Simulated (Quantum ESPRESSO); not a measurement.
## InAs (F-43m): zone-centre phonons

The structure is cubic, space group F-43m (No. 216). The conventional cell has a = 6.016 Å, b = 6.016 Å, c = 6.016 Å, α = 90.00°, β = 90.00°, γ = 90.00°. Nearest to In lie 4 As at 2.60 Å. Nearest to As lie 4 In at 2.60 Å. Farther neighbours are not listed.

```
CELL_PARAMETERS angstrom
-3.00788 0.00000 3.00788
0.00000 3.00788 3.00788
-3.00788 3.00788 0.00000
ATOMIC_POSITIONS crystal
In 0.00000 0.00000 0.00000
As 0.25000 0.25000 0.25000
```

| Quantity | Value |
| --- | --- |
| method | DFT LDA, scalar-relativistic, plane waves, GBRV ultrasoft pseudopotentials |
| program | Quantum ESPRESSO 7.5 |
| settings of one run | cutoff 50 Ry, 8×8×8 k-mesh, fixed occupations, response threshold 1.00e-18, field response on, q point (0, 0, 0) |
| notes | The database entry behind the starting cell differs from later determinations by our own check (about 0.4 % short). These are harmonic frequencies at zero temperature: anharmonic shifts and linewidths and thermal expansion are left out. |
| space group after relaxation | F-43m |
| volume per atom | 27.2 Å³ |
| gap on the k-mesh | 0.601 eV |
| highest optical zone-centre mode (no LO-TO term) | 217.8 cm⁻¹ |
| highest mode moved by the LO-TO term | 233.7 cm⁻¹ |
| mean high-frequency dielectric constant | 17.6 |
| largest Born charge in size (third of the trace) | 2.52 e |
| mean static dielectric constant | 20.3 |
| imaginary optical modes at the zone centre (no q mesh in this session) | none |

At the LDA level the optical modes of InAs (F-43m) at the zone centre (no LO-TO term) lie at 218 cm⁻¹. The base run is for a cell under 0.36 GPa; after a relaxation such a stress comes from settings that changed since (cutoff, k mesh or smearing).

Measured cost of this study's runs, whether or not they are used above (LDA, InAs, 2 atoms), on shared hosts:

| program | run | k-mesh | cutoff | hardware | runs | wall time |
| --- | --- | --- | --- | --- | --- | --- |
| Quantum ESPRESSO's pw.x | SCF | 6×6×6 | 50 Ry | 4 MPI ranks of Arm Neoverse V2 | 1 | 5.6 s |
| Quantum ESPRESSO's pw.x | cell relaxation | 8×8×8 | 60 Ry | 4 MPI ranks of Arm Neoverse V2 | 1 | 59 s |
| Quantum ESPRESSO's pw.x | SCF | 8×8×8 | 50 Ry | 4 MPI ranks of Arm Neoverse V2 | 5 | 9.1 to 12 s each |
| Quantum ESPRESSO's ph.x | phonons by linear response | 8×8×8 | 50 Ry | 4 MPI ranks of Arm Neoverse V2 | 5 | 2.8 to 3.5 min each |
| Quantum ESPRESSO's dynmat.x | zone-centre modes, IR and Raman | 8×8×8 | 50 Ry | 1 thread of Arm Neoverse V2 | 3 | 0.47 s each |
| Quantum ESPRESSO's dynmat.x | zone-centre modes, IR and Raman (altered settings) | 8×8×8 | 50 Ry | 1 thread of Arm Neoverse V2 | 1 | 0.47 s |

Each time is that of one step. Some steps read the files of earlier runs, which need not all be listed here.

[Host names and launcher messages were left out of these logs when they were recorded.]

[Logs are printed without paths, hosts, clocks, repeated set-up lines and the standing remarks that a program may print on its own settings, such as how far it seeks lower states.]

[Hosts, paths, dates, database ids (printed as entryN), source tags and the programs' standing remarks are cut or masked in the printed files.]
